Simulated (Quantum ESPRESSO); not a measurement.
**MoP (P-6m2): the P K absorption edge**

What does one-electron theory with a core hole give for the P K edge of MoP (P-6m2)?

Method: X-ray absorption near-edge structure, plane-wave PAW PBE, one-electron final states by a Lanczos continued fraction, in Quantum ESPRESSO 7.5.

### 1. Set-up

The structure is hexagonal, space group P-6m2 (No. 187). The conventional cell has a = 3.223 Å, b = 3.223 Å, c = 3.191 Å, α = 90.00°, β = 90.00°, γ = 120.00°. Nearest to Mo lie 6 P at 2.45 Å. Nearest to P lie 6 Mo at 2.45 Å. Farther neighbours are not listed.

### 2. The field without a hole

The ground state comes first: it tells whether the system has a gap, which decides how the excited electron is treated.

The PAW data sets are made with ld1.x, with reconstruction data.

scf.in

```
&control
   calculation='scf', prefix='x', pseudo_dir='../pp', outdir='tmp', tprnfor=.true.
/
&system
   ibrav=0, nat=2, ntyp=2, nbnd=14
   ecutwfc=49, ecutrho=340
   occupations='smearing', smearing='mv', degauss=0.015
/
&electrons
   conv_thr=2.0e-08, electron_maxstep=120
   mixing_beta=0.5
/
ATOMIC_SPECIES
Mo 1.0 Mo.pbe-spn-kjpaw.UPF
P3 1.0 P.pbe-nl-kjpaw.UPF
CELL_PARAMETERS angstrom
  3.22300000 0.00000000 0.00000000
  -1.61150000 2.79119988 0.00000000
  0.00000000 0.00000000 3.19100000
ATOMIC_POSITIONS crystal
Mo   0.00000000 0.00000000 0.00000000
P3   0.33333333 0.66666667 0.50000000
K_POINTS automatic
10 10 8 0 0 0
```

Run with:

```sh
$ OMP_NUM_THREADS=1 mpirun --oversubscribe --bind-to none -np 4 pw.x -nk 4 -in scf.in > scf.out
```

The log of the run:

```text
     [... banner and references ...]
using ibrav=0 with symmetry is DISCOURAGED, use correct ibrav instead

     G-vector sticks info
     --------------------

     Using Slab Decomposition

     bravais-lattice index     =            0
     lattice parameter (alat)  =       6.0906  a.u.
     unit-cell volume          =     193.7201 (a.u.)^3
     number of atoms/cell      =            2
     number of atomic types    =            2
     number of electrons       =        19.00
     number of Kohn-Sham states=           14
     kinetic-energy cutoff     =      49.0000  Ry
     charge density cutoff     =     340.0000  Ry
     scf convergence threshold =      2.0E-08
     mixing beta               =       0.5000
     number of iterations used =            8  plain     mixing
     Exchange-correlation= SLA  PW   PBX  PBC
                           (   1   4   3   4   0   0   0)

     celldm(1)=   6.090587  celldm(2)=   0.000000  celldm(3)=   0.000000
     celldm(4)=   0.000000  celldm(5)=   0.000000  celldm(6)=   0.000000

     crystal axes: (cart. coord. in units of alat)
               a(1) = (   1.000000   0.000000   0.000000 )
               a(2) = (  -0.500000   0.866025   0.000000 )
               a(3) = (   0.000000   0.000000   0.990071 )

     reciprocal axes: (cart. coord. in units 2 pi/alat)
               b(1) = (  1.000000  0.577350 -0.000000 )
               b(2) = (  0.000000  1.154701  0.000000 )
               b(3) = (  0.000000 -0.000000  1.010028 )

     PseudoPot. #1 for Mo:     Pseudo is Projector augmented-wave + core cor, Zval = 14.0

     ../pp/P.pbe-nl-kjpaw.UPF
     Pseudo is Projector augmented-wave + core cor, Zval =  5.0
     Shape of augmentation charge: PSQ
     Using radial grid of 1147 points,  4 beta functions with:
                l(1) =   0
                l(2) =   0
                l(3) =   1
                l(4) =   1
     Q(r) pseudized with 0 coefficients

     atomic species   valence    mass     pseudopotential
     Mo               14.00     1.00000     Mo( 1.00)
     P3                5.00     1.00000     P ( 1.00)

     12 Sym. Ops. (no inversion) found

   Cartesian axes

     site n.     atom                  positions (alat units)
         1        Mo     tau(   1) = (   0.0000000   0.0000000   0.0000000  )
         2        P3     tau(   2) = (  -0.0000000   0.5773503   0.4950357  )

     number of k points=    70  Marzari-Vanderbilt smearing, width (Ry)=  0.0150
                       cart. coord. in units 2pi/alat
        k(    1) = (   0.0000000   0.0000000   0.0000000), wk =   0.0025000
        k(    2) = (   0.0000000   0.0000000   0.1262535), wk =   0.0050000
        k(    3) = (   0.0000000   0.0000000   0.2525071), wk =   0.0050000
        k(    4) = (   0.0000000   0.0000000   0.3787606), wk =   0.0050000
        k(    5) = (   0.0000000   0.0000000  -0.5050141), wk =   0.0025000
[...]
k(   68) = (   0.3000000   0.5196152   0.2525071), wk =   0.0300000
        k(   69) = (   0.3000000   0.5196152   0.3787606), wk =   0.0300000
        k(   70) = (   0.3000000   0.5196152  -0.5050141), wk =   0.0150000

     Dense  grid:    20501 G-vectors     FFT dimensions: (  36,  36,  36)

     Smooth grid:     8961 G-vectors     FFT dimensions: (  27,  27,  27)

     Initial potential from superposition of free atoms

     starting charge      18.9990, renormalised to      19.0000
     Starting wfcs are   14 randomized atomic wfcs
     Checking if some PAW data can be deallocated...

     per-process dynamical memory:    25.4 Mb

     Self-consistent Calculation

     iteration #  1     ecut=    49.00 Ry     beta= 0.50
     Davidson diagonalization with overlap
     ethr =  1.00E-02,  avg # of iterations =  4.5

     Threshold (ethr) on eigenvalues was too large:
     Diagonalizing with lowered threshold

     Davidson diagonalization with overlap
[...]
total energy              =    -419.54647257 Ry
     estimated scf accuracy    <       0.00000844 Ry

     iteration #  6     ecut=    49.00 Ry     beta= 0.50
     Davidson diagonalization with overlap
     ethr =  4.44E-08,  avg # of iterations =  2.0

     total energy              =    -419.54647492 Ry
     estimated scf accuracy    <       0.00000087 Ry

     iteration #  7     ecut=    49.00 Ry     beta= 0.50
     Davidson diagonalization with overlap
     ethr =  4.60E-09,  avg # of iterations =  1.7

     total energy              =    -419.54647505 Ry
     estimated scf accuracy    <       0.00000002 Ry

     iteration #  8     ecut=    49.00 Ry     beta= 0.50
     Davidson diagonalization with overlap
     ethr =  1.23E-10,  avg # of iterations =  3.7

     End of self-consistent calculation

          k = 0.0000 0.0000 0.0000 (  1117 PWs)   bands (ev):

   -43.8214 -17.9857 -17.7743 -17.7743   3.4434  13.2063  14.0769  14.0769
    16.6679  17.6567  17.6567  21.5152  21.5152  22.9573

          k = 0.0000 0.0000 0.1263 (  1147 PWs)   bands (ev):

   -43.8193 -18.0302 -17.7708 -17.7708   3.6949  12.8701  14.1938  14.1938
    16.6091  17.0833  17.0833  21.8933  21.8933  23.1687

          k = 0.0000 0.0000 0.2525 (  1123 PWs)   bands (ev):

   -43.8114 -18.1350 -17.7612 -17.7612   4.3918  11.7388  14.4836  14.4836
    16.1732  16.1732  17.0733  21.6505  21.6505  23.7154

          k = 0.0000 0.0000 0.3788 (  1106 PWs)   bands (ev):

   -43.8037 -18.2377 -17.7519 -17.7519   5.3275  10.2989  14.6844  14.6844
    15.7081  15.7081  18.1014  20.7665  20.7665  24.5019

          k = 0.0000 0.0000-0.5050 (  1118 PWs)   bands (ev):

   -43.8010 -18.2800 -17.7482 -17.7482   5.8850   9.5399  14.6595  14.6595
    15.7088  15.7088  18.7151  20.3292  20.3292  25.2971

          k = 0.0000 0.1155 0.0000 (  1127 PWs)   bands (ev):

[...]
k = 0.0000 0.1155-0.5050 (  1100 PWs)   bands (ev):

[...]
k = 0.0000 0.2309-0.5050 (  1106 PWs)   bands (ev):

[...]
k = 0.0000 0.3464-0.5050 (  1124 PWs)   bands (ev):

[...]
k = 0.0000 0.4619-0.5050 (  1140 PWs)   bands (ev):

[...]
k = 0.0000-0.5774 0.0000 (  1114 PWs)   bands (ev):

[...]
k = 0.0000-0.5774 0.1263 (  1126 PWs)   bands (ev):

[...]
k = 0.0000-0.5774 0.2525 (  1122 PWs)   bands (ev):

[...]
k = 0.0000-0.5774 0.3788 (  1134 PWs)   bands (ev):

[...]
k = 0.0000-0.5774-0.5050 (  1128 PWs)   bands (ev):

[...]
k = 0.2000 0.4619-0.5050 (  1130 PWs)   bands (ev):

[...]
k = 0.2000 0.5774-0.5050 (  1122 PWs)   bands (ev):

[...]
k = 0.3000 0.5196 0.1263 (  1123 PWs)   bands (ev):

[...]
k = 0.3000 0.5196 0.2525 (  1121 PWs)   bands (ev):

   -43.7758 -18.0656 -18.0236 -17.9526   6.4857  11.1751  12.1915  12.5502
    15.7247  18.5605  19.2626  19.9039  22.3987  24.5979

          k = 0.3000 0.5196 0.3788 (  1120 PWs)   bands (ev):

   -43.7690 -18.1568 -18.0080 -17.9397   6.5079  10.7674  11.8435  13.4459
    15.9066  18.9102  20.2489  20.7718  21.9776  22.7899

          k = 0.3000 0.5196-0.5050 (  1114 PWs)   bands (ev):

   -43.7660 -18.1943 -18.0014 -17.9343   6.5129  10.6012  11.6402  14.0855
    15.9815  18.9932  20.6393  20.9182  21.8854  22.9579

     the Fermi energy is    17.3422 ev

!    total energy              =    -419.54647505 Ry
     total all-electron energy =     -8782.337852 Ry
     estimated scf accuracy    <       0.00000001 Ry
     smearing contrib. (-TS)   =       0.00049637 Ry
     internal energy E=F+TS    =    -419.54697143 Ry

     The total energy is F=E-TS. E is the sum of the following terms:
     one-electron contribution =     -24.56572358 Ry
     hartree contribution      =      24.87834505 Ry
     xc contribution           =     -24.05943970 Ry
     ewald contribution        =    -126.41765152 Ry
     one-center paw contrib.   =    -269.38250168 Ry

     convergence has been achieved in   8 iterations

     Forces acting on atoms (cartesian axes, Ry/au):

     atom    1 type  1   force =    -0.00000000   -0.00000000    0.00000000
     atom    2 type  2   force =     0.00000000    0.00000000    0.00000000

     Total force =     0.000000     Total SCF correction =     0.000000

     XML data file, charge density, pseudopotentials, collected wavefunctions

=------------------------------------------------------------------------------=
   JOB DONE.
=------------------------------------------------------------------------------=
```

Wall time 5.7 s (4 MPI ranks of Intel Xeon Platinum 8488C (Sapphire Rapids), shared host); peak memory 0.08 GiB.

Absorbing atoms carry a label of their own (element plus a letter or digit), as the spectrum program needs them as separate species.

The mesh shows no gap, so the system is treated as a metal and the core electron is put at the Fermi level (neutral cell).

### 3. Spectrum without a core hole, P atom 2

Without a hole the spectrum is the empty density of states of the right symmetry on the absorber, weighted by matrix elements. It needs only the small cell and serves as the baseline.

The absorber has 6 Mo at 2.45 Å (trigonal prismatic, site symmetry -6m2).

xspectra.in

```
&input_xspectra
   calculation='xanes_dipole', edge='K'
   prefix='x', outdir='tmp', xiabs=2, xe0=17.3422
   xonly_plot=.false., x_save_file='xanes.sav'
   xniter=3000, xcheck_conv=20, xerror=0.005
   xcoordcrys=.false., xepsilon(1)=1, xepsilon(2)=0, xepsilon(3)=0
/
&plot
   xnepoint=413, xemin=-10, xemax=45, terminator=.true., cut_occ_states=.true.
   xgamma=0.4
/
&pseudos
   filecore='../P.wfc'
/
&cut_occ
   cut_desmooth=0.1, cut_stepl=0.05, cut_stepu=0.05, cut_ierror=1e-5
/
11 11 9 0 0 0
```

Run with:

```sh
$ OMP_NUM_THREADS=1 mpirun --oversubscribe --bind-to none -np 4 xspectra.x -nk 4 -in xspectra.in > xspectra.out
```

The log of the run:

```text
     [... banner and references ...]
Reading input_file

     calculation: xanes_dipole

     xepsilon  [cartesian coordinates]:   1.000000   0.000000   0.000000

     xonly_plot: FALSE
        => complete calculation: Lanczos + spectrum plot

     filecore (core-wavefunction file): ../P.wfc

     main plot parameters:
        cut_occ_states: TRUE
        gamma_mode:  constant
        -> using xgamma [eV]:  0.40
        xemin [eV]: -10.00
        xemax [eV]:  45.00
        xnepoint:  413
        xe0 [eV]:  17.342200 (energy zero read in input file)

[...]
Results of STEP 1 successfully written in x_save_file
     x_save_file name:
     ->  xanes.sav
     x_save_file version:  2

     ... End STEP 1 ...

     ... Begin STEP 2 ...

     The spectrum is calculated using the following parameters:
        xe0 [eV]:   17.3422
        the occupied states are elimintate from the spectrum
        xemin [eV]: -10.00
        xemax [eV]:  45.00
        xnepoint:  413
        constant broadening parameter [eV]:    0.400
        Core level energy [eV]:  -2146.
         (from electron binding energy of neutral atoms in X-ray data booklet)

     Cross-section successfully written in xanes.dat

     ... End STEP 2 ...

                                END JOB XSpectra
```

Elapsed: 56 s, on 4 MPI ranks; peak memory 0.12 GiB.

The P K spectrum, P atom 2, no core hole (energy from the energy zero of the input (xe0, at the border of filled and empty states); intensity scaled to a mean of 1 over the first 20 eV; the points at xe0, where the cut of filled states can leave a spike, are interpolated; polarised curves are means over the symmetry-equivalent atoms):

| E (eV) | isotropic | ε ⊥ c | ε ∥ c |
| --- | --- | --- | --- |
| -2.0 | 0.06 | 0.06 | 0.05 |
| -1.5 | 0.07 | 0.07 | 0.07 |
| -1.0 | 0.09 | 0.10 | 0.09 |
| -0.5 | 0.14 | 0.15 | 0.13 |
| 0.0 | 0.29 | 0.30 | 0.27 |
| 0.5 | 0.45 | 0.45 | 0.45 |
| 1.0 | 0.69 | 0.65 | 0.77 |
| 1.5 | 1.03 | 0.99 | 1.11 |
| 2.0 | 1.15 | 1.22 | 1.02 |
| 2.5 | 1.15 | 1.35 | 0.75 |
| 3.0 | 1.37 | 1.64 | 0.83 |
| 3.5 | 1.59 | 1.81 | 1.16 |
| 4.0 | 1.70 | 1.82 | 1.46 |
| 4.5 | 1.74 | 1.80 | 1.60 |
| 5.0 | 1.48 | 1.51 | 1.41 |
| 5.5 | 1.07 | 1.05 | 1.11 |
| 6.0 | 0.94 | 0.93 | 0.96 |
| 6.5 | 0.75 | 0.70 | 0.84 |
| 7.0 | 0.70 | 0.63 | 0.85 |
| 7.5 | 0.78 | 0.67 | 0.98 |
| 8.0 | 0.77 | 0.65 | 1.01 |
| 8.5 | 0.92 | 0.83 | 1.08 |
| 9.0 | 1.00 | 0.90 | 1.21 |
| 9.5 | 1.14 | 1.02 | 1.38 |
| 10.0 | 1.05 | 1.03 | 1.10 |
| 10.5 | 1.03 | 1.05 | 1.00 |
| 11.0 | 1.20 | 1.13 | 1.33 |
| 11.5 | 1.23 | 1.15 | 1.40 |
| 12.0 | 1.22 | 1.31 | 1.03 |
| 12.5 | 1.11 | 1.15 | 1.01 |
| 13.0 | 1.09 | 0.98 | 1.30 |
| 13.5 | 1.05 | 0.90 | 1.33 |
| 14.0 | 0.90 | 0.80 | 1.11 |
| 14.5 | 0.77 | 0.66 | 1.01 |
| 15.0 | 0.69 | 0.59 | 0.87 |
| 15.5 | 0.61 | 0.56 | 0.71 |
| 16.0 | 0.54 | 0.54 | 0.54 |
| 16.5 | 0.53 | 0.55 | 0.48 |
| 17.0 | 0.59 | 0.57 | 0.61 |
| 17.5 | 0.70 | 0.71 | 0.67 |
| 18.0 | 0.92 | 0.97 | 0.82 |
| 18.5 | 1.16 | 1.26 | 0.94 |
| 19.0 | 1.24 | 1.45 | 0.83 |
| 19.5 | 1.28 | 1.47 | 0.91 |
| 20.0 | 1.18 | 1.18 | 1.20 |
| 20.5 | 1.26 | 1.23 | 1.30 |
| 21.0 | 1.24 | 1.24 | 1.24 |
| 21.5 | 1.08 | 1.14 | 0.97 |
| 22.0 | 0.99 | 1.06 | 0.86 |
| 22.5 | 0.98 | 1.02 | 0.88 |
| 23.0 | 0.99 | 0.97 | 1.02 |
| 23.5 | 0.78 | 0.79 | 0.74 |
| 24.0 | 0.79 | 0.86 | 0.65 |
| 24.5 | 0.97 | 1.00 | 0.91 |
| 25.0 | 0.99 | 1.00 | 0.97 |
| 25.5 | 0.89 | 0.91 | 0.84 |
| 26.0 | 0.84 | 0.84 | 0.86 |
| 26.5 | 0.84 | 0.80 | 0.92 |
| 27.0 | 0.77 | 0.76 | 0.77 |
| 27.5 | 0.86 | 0.90 | 0.77 |
| 28.0 | 0.99 | 1.05 | 0.85 |
| 28.5 | 1.06 | 1.12 | 0.95 |
| 29.0 | 1.08 | 1.17 | 0.91 |
| 29.5 | 1.01 | 1.10 | 0.83 |
| 30.0 | 0.95 | 0.96 | 0.92 |
| 30.5 | 0.95 | 0.93 | 1.00 |
| 31.0 | 0.97 | 0.96 | 1.01 |
| 31.5 | 0.98 | 0.94 | 1.07 |
| 32.0 | 1.02 | 0.89 | 1.27 |

Main maxima below 24 eV (height): 1.9 eV (1.17), 4.3 eV (1.76), 9.6 eV (1.15), 11.2 eV (1.26), 19.4 eV (1.32) and 20.7 eV (1.30). A K edge sees empty p states on the absorber.

### 4. Another broadening

The final state's lifetime shortens with energy, so measured features broaden above the edge; the saved Lanczos coefficients are redrawn with a width that grows.

xspectra_plot.in

```
&input_xspectra
   calculation='xanes_dipole', edge='K'
   prefix='x', outdir='tmp', xiabs=2, xe0=17.3422
   xonly_plot=.true., x_save_file='xanes.sav'
   xniter=3000, xcheck_conv=20, xerror=0.005
   xcoordcrys=.false., xepsilon(1)=1, xepsilon(2)=0, xepsilon(3)=0
/
&plot
   xnepoint=413, xemin=-10, xemax=45, terminator=.true., cut_occ_states=.true.
   gamma_mode='variable', gamma_energy(1)=4, gamma_energy(2)=25, gamma_value(1)=0.3, gamma_value(2)=2.5
/
&pseudos
   filecore='../P.wfc'
/
&cut_occ
   cut_desmooth=0.1, cut_stepl=0.05, cut_stepu=0.05, cut_ierror=1e-5
/
11 11 9 0 0 0
```

Run with:

```sh
$ OMP_NUM_THREADS=1 xspectra.x -in xspectra_plot.in > xspectra_plot.out
```

The log of the run:

```text
     [... banner and references ...]
Reading input_file
     -------------------------------------------------------------------------

     calculation: xanes_dipole

     xonly_plot: TRUE
        => only the spectrum plot

     main plot parameters:
        cut_occ_states: TRUE
        gamma_mode:  variable
        -> first, constant up to point ( 4.00, 0.30) [eV]
        -> then, linear up to point (25.00, 2.50) [eV]
        -> finally, constant up to xemax
        xemin [eV]: -10.00
        xemax [eV]:  45.00
        xnepoint:  413
[...]
xemin [eV]: -10.00
        xemax [eV]:  45.00
        xnepoint:  413
        energy-dependent broadening parameter:
         -> first, constant up to point ( 4.00, 0.30) [eV]
         -> then, linear up to point (25.00, 2.50) [eV]
         -> finally, constant up to xemax
        Core level energy [eV]:  -2146.
         (from electron binding energy of neutral atoms in X-ray data booklet)

     Cross-section successfully written in xanes.dat

     -------------------------------------------------------------------------
                                END JOB XSpectra
     -------------------------------------------------------------------------
[key lines of the parts left out:]
Fermi level [eV]:  17.6567
```

Wall time 18 s (1 MPI rank); peak memory 0.11 GiB.

With a Lorentzian half width 0.3 eV up to 4 eV, rising linearly to 2.5 eV at 25 eV, the maxima are 1.7 eV (1.26), 4.3 eV (1.84), 11.4 eV (1.10) and 20.0 eV (1.03).

### 5. Supercell without a hole, the energy reference

The photon energy needs a difference of total energies, so the cell and mesh of the coming hole run are first run without a hole.

scf.in

```
&control
   calculation='scf', prefix='x', pseudo_dir='../pp', outdir='tmp', tprnfor=.true.
/
&system
   ibrav=0, nat=12, ntyp=2, nbnd=70
   ecutwfc=49, ecutrho=340
   occupations='smearing', smearing='mv', degauss=0.015
/
&electrons
   conv_thr=1.2e-07, electron_maxstep=120
   mixing_beta=0.5
/
ATOMIC_SPECIES
Mo 1.0 Mo.pbe-spn-kjpaw.UPF
P 1.0 P.pbe-nl-kjpaw.UPF
CELL_PARAMETERS angstrom
  -4.83450000 2.79119988 0.00000000
  -4.83450000 -2.79119988 0.00000000
  0.00000000 0.00000000 6.38200000
ATOMIC_POSITIONS crystal
Mo   0.00000000 0.00000000 0.00000000
Mo   0.33333333 0.33333333 0.00000000
Mo   0.00000000 0.00000000 0.50000000
Mo   0.66666667 0.66666667 0.00000000
Mo   0.33333333 0.33333333 0.50000000
Mo   0.66666667 0.66666667 0.50000000
P    0.33333333 0.66666667 0.25000000
P    0.66666667 0.00000000 0.25000000
P    0.33333333 0.66666667 0.75000000
P    0.00000000 0.33333333 0.25000000
P    0.66666667 0.00000000 0.75000000
P    0.00000000 0.33333333 0.75000000
K_POINTS automatic
5 5 4 0 0 0
```

Run with:

```sh
$ OMP_NUM_THREADS=1 mpirun --oversubscribe --bind-to none -np 4 pw.x -nk 4 -in scf.in > scf.out
```

The log of the run:

```text
     [... banner and references ...]
[banner, memory and clock lines left out]
Found identity + (  0.3333  0.3333  0.0000) symmetry
     This is a supercell, fractional translations are disabled
     using ibrav=0 with symmetry is DISCOURAGED, use correct ibrav instead

     G-vector sticks info

     bravais-lattice index     =            0
     lattice parameter (alat)  =      10.5492  a.u.
     unit-cell volume          =    1162.3205 (a.u.)^3
[...]
atom    3 type  1   force =    -0.00000000    0.00000000    0.00000000
[...]
atom   11 type  2   force =    -0.00000230    0.00000133   -0.00000851
     atom   12 type  2   force =     0.00000230    0.00000133   -0.00000851

     Total force =     0.000022     Total SCF correction =     0.000169
     SCF correction compared to forces is large: reduce conv_thr to get better values

     XML data file, charge density, pseudopotentials, collected wavefunctions
[key lines of the parts left out:]
!    total energy              =   -2517.27617811 Ry
the Fermi energy is    17.3905 ev
convergence has been achieved in  11 iterations
```

The job ended after 47 s (4 MPI ranks; peak memory 0.28 GiB).

Reference energy: -716938.726 eV with the cores included.

(Part 1 of 4 ends here.)

[Banner, clock and machine lines of the logs are left out without a mark of their own.]

[Logs are printed without paths, hosts, clocks, repeated set-up lines and the standing remarks that a program may print on its own settings, such as how far it seeks lower states.]

[Hosts, paths, dates, database ids (printed as entryN), source tags and the programs' standing remarks are cut or masked in the printed files.]

[Lists of maxima count a maximum above −3 eV only where it reaches 4 % of the highest in the window and stands out from its surroundings by 2 % of it (1.5 % where it reaches 55 %); shoulders and weaker maxima are passed over, and of the rest the first, up to two pre-edge ones and the few strongest are named.]
